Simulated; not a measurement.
# Monolayer H-MoTe2, strain +4 %: surface electronic structure, part 2 of 2

Aim: the bands that angle-resolved photoemission would see on monolayer H-MoTe2, strain +4 %, and the vacuum level. Spin–orbit coupling is left out of the bands unless a step names it.

DFT, PBEsol, plane-wave PAW, scalar-relativistic; PAW set soft_1.

So far, gap on the k-mesh (eV): step 2 (the crystal that the slab is cut from) 0.737.

### Step 4. Bands by layer (continued)

Maxima picked by a test of local sharpness, so broad peaks and shoulders can be missing; peaks within 0.45 eV of a curve's cut are left out. Valence peaks, by row:

```csv
photon energy (eV),binding energy (eV),height (% of the maximum within 13 eV),main shell,its share (%)
21.2,10.38,6.315,Mo 4d,86.34
21.2,4.083,42.36,Mo 4d,60.18
21.2,3.133,49.53,Mo 4d,60.25
21.2,2.333,64.72,Mo 4d,72.93
21.2,1.233,75.72,Mo 4d,69.01
21.2,0.4827,100,Mo 4d,80.64
40.8,10.38,8.594,Mo 4d,72.6
40.8,4.083,36.22,Mo 4d,79.84
40.8,3.133,42.55,Mo 4d,79.57
40.8,2.333,61.06,Mo 4d,87.7
40.8,1.283,69.97,Mo 4d,86.39
40.8,0.4327,100,Mo 4d,92.53
100,10.58,75.94,Te 5s,92.44
100,4.083,59.73,Te 5p,63.87
100,3.183,76.22,Te 5p,59.04
100,2.433,74.73,Te 5p,56.57
100,1.183,92.1,Te 5p,59.09
100,0.5327,100,Mo 4d,48.93
1487,10.58,44.87,Te 5s,87.8
1487,4.083,54.82,Te 5p,60.58
1487,3.183,67.65,Te 5p,57.9
1487,2.383,72.12,Te 5p,49.74
1487,1.233,87.89,Te 5p,52.57
1487,0.5327,100,Mo 4d,57.08
5950,10.58,100,Te 5s,95.75
5950,4.083,66.48,Te 5p,81.71
5950,3.183,86.44,Te 5p,74.13
5950,2.483,75.29,Te 5p,80.57
5950,1.183,96.32,Te 5p,80.45
5950,0.5827,89.8,Te 5p,76.1
```

From the valence-band maximum. Table of planar mean, electrostatic potential by z:

z (Å), planar mean, electrostatic potential (eV) and a bar from the least value:
```
        0        5.2 ##############################
        1        5.2 ##############################
        2        5.2 ##############################
        3        5.2 ##############################
        4        5.2 ##############################
        5        5.1 ##############################
        6        4.4 ############################
        7       -5.1 ###########
        8       -6.6 ########
        9      -10.6 
       10       -5.7 #########
       11       -5.4 ##########
       12        0.7 ######################
       13        4.9 ##############################
       14        5.1 ##############################
       15        5.2 ##############################
       16        5.2 ##############################
       17        5.2 ##############################
       18        5.2 ##############################
```

Shapes are the site's partial DOS without matrix elements, which overweights lines from ligand s bands. Intensity, Mo L-beta2 against emission energy less the core level's binding energy, zero at the valence-band maximum; read off at these points:

```csv
emission energy less the core level's binding energy (eV),"intensity, Mo L-beta2 (% of the unpolarised maximum)"
-14.0,2.13
-13.5,2.52
-13.0,3.07
-12.5,3.85
-12.0,4.97
-11.5,6.49
-11.0,8.21
-10.5,9.40
-10.0,9.28
-9.5,8.23
-9.0,7.27
-8.5,6.88
-8.0,7.08
-7.5,7.83
-7.0,9.20
-6.5,11.4
-6.0,15.0
-5.5,20.8
-5.0,29.6
-4.5,41.1
-4.0,52.2
-3.5,62.1
-3.0,73.1
-2.5,84.6
-2.0,93.7
-1.5,98.7
-1.0,99.9
-0.5,94.2
0.0,73.1
0.5,47.1
1.0,29.7
```

Shapes are the site's partial DOS without matrix elements, which overweights lines from ligand s bands. Emission peaks, by row:

```csv
line,energy (eV),height (%)
Mo L-beta2,-10.28,9.527
Mo L-beta2,-1.083,100
```

Recipe: projected DOS times atomic cross section and asymmetry factor (unpolarised light, 54.7° from the beam), occupied states only, Fermi edge at 300 K, a Lorentzian width of 0.1 eV growing by 0.08 eV per eV of binding energy, and a resolution of 0.2 eV. Each atom is damped by exp[−depth/(λ cos θ)], θ = 0° from the normal, λ from the universal curve. Curves are cut 10 eV under the photon energy, above any shell that the free atom's threshold puts out of reach, or at the lower edge of the window: 11.2 eV at 21.2 eV, 14.1 eV at 40.8 eV, 14.1 eV at 100 eV, 14.1 eV at 1486.7 eV and 14.1 eV at 5950 eV. A star in tables and legends marks shells that hold the states left over by the projection (1.1 % of the filled ones), a stand-in for orbitals that the files don't project on. Matrix elements of the solid and inelastic losses aren't modelled, nor non-dipole terms, which matter above 3 keV.

Share of each shell in the spectrum's area (%), by photon energy:

```csv
shell,21.2 eV,40.8 eV,100 eV,1486.7 eV,5950 eV
Te 5s,0.3,2.0,34.8,23.6,42.4
Te 5p,28.8,12.9,37.1,39.1,47.3
Mo 5s,0.0,0.2,1.8,1.0,1.6
Mo 4d,70.9,84.9,25.4,35.9,8.4
```

Regions along c: top from 10.6 to 15.0 Å, middle from 8.7 to 9.9 Å.

States with weight above 0.08 nearest the zero at K of the zone, within the window kept, -5.0 to 4.3 eV (levels that the program groups as degenerate share a row):

```csv
E (eV),"weight, total","weight, top","weight, middle"
-4.05,1.00,0.30,0.08
-3.54,1.00,0.27,0.18
-2.87,1.00,0.24,0.37
-2.56,1.00,0.39,0.03
-1.39,1.00,0.24,0.25
0.00,1.00,0.07,0.73
0.83,1.00,0.03,0.64
2.23,1.00,0.23,0.37
2.41,1.00,0.08,0.69
3.92,1.00,0.14,0.39
```

States with weight above 0.08 nearest the zero at Γ of the zone, within the window kept, -5.0 to 4.3 eV (levels that the program groups as degenerate share a row):

```csv
E (eV),"weight, total","weight, top","weight, middle"
-4.67,1.00,0.23,0.38
-1.84,2.00,0.17,1.23
-1.16,1.00,0.32,0.07
-1.00,2.00,0.23,0.78
-0.03,1.00,0.16,0.32
2.89,2.00,0.60,0.34
3.22,2.00,0.61,0.53
```

States with weight above 0.08 nearest the zero at M of the zone, within the window kept, -5.0 to 4.3 eV (levels that the program groups as degenerate share a row):

```csv
E (eV),"weight, total","weight, top","weight, middle"
-3.20,1.00,0.22,0.39
-2.30,1.00,0.17,0.29
-1.21,1.00,0.28,0.20
-0.57,1.00,0.13,0.45
-0.55,1.00,0.27,0.20
1.25,1.00,0.06,0.76
1.58,1.00,0.04,0.71
3.36,1.00,0.19,0.31
3.73,1.00,0.27,0.32
4.06,1.00,0.29,0.24
```

The largest force component on a free atom is 0.083 eV/Å. The relaxation held a dispersion term that this run leaves out, so the two needn't agree; the term doesn't enter the levels.

### Step 5. What came out

```yaml
ionisation_potential: 5.16 eV
electron_affinity_kohn_sham: 4.33 eV
```

The valence top of monolayer H-MoTe2, strain +4 % lies 5.16 eV below the vacuum and the lowest empty level 4.33 eV. The gap on the path is direct at K. At 21.2 eV the valence spectrum has its highest listed peaks within 10.8 eV at 0.5 eV (Mo 4d), 1.2 eV (Mo 4d), 2.3 eV (Mo 4d), 3.1 eV (Mo 4d) and 4.1 eV (Mo 4d). At 1486.7 eV the valence spectrum has its highest listed peaks within 13 eV at 0.5 eV (Mo 4d), 1.2 eV (Te 5p), 2.4 eV (mixed, Te 5p leading), 3.2 eV (Te 5p) and 4.1 eV (Te 5p). The shell named is the one with most of the intensity, cross sections included, not always the one with most states there. In the main run, from 1486.7 eV towards hard X-rays the Te 5s share grows by 19 points, as its cross section falls more slowly with photon energy than those of the shells it gains on. The strain counts from the parent's lattice, not from this functional's own. Spin–orbit coupling is left out, which matters for the heavy atoms here. The affinity uses the Kohn–Sham gap, which is too small, so the true affinity is lower and the true ionisation potential usually higher.

What the underlying runs cost (Te2Mo, cutoff 420 eV), all on 4 threads of Arm Neoverse V2, shared host:

| run | level | atoms | k-mesh | dense mesh | wall time |
| --- | --- | --- | --- | --- | --- |
| SCF and DOS | PBEsol | 6 | 12×12×2 | 12×12×4 | 12 s |
| relaxation of atoms | PBEsol+D3(BJ) | 3 | 6×6×1 | – | 3.9 s |
| SCF, states at listed k-points and DOS | PBEsol | 3 | 12×12×1 | – | 9.5 s |

[Logs are printed without paths, hosts, clocks, repeated set-up lines and the standing remarks that a program may print on its own settings, such as how far it seeks lower states.]

[Hosts, paths, dates, database ids (printed as entryN), source tags and the programs' standing remarks are cut or masked in the printed files.]

[Maps of the electrostatic potential energy from the program leave out the sawtooth potential of an applied field or a dipole correction, so their vacuum need not be flat; work functions include it.]
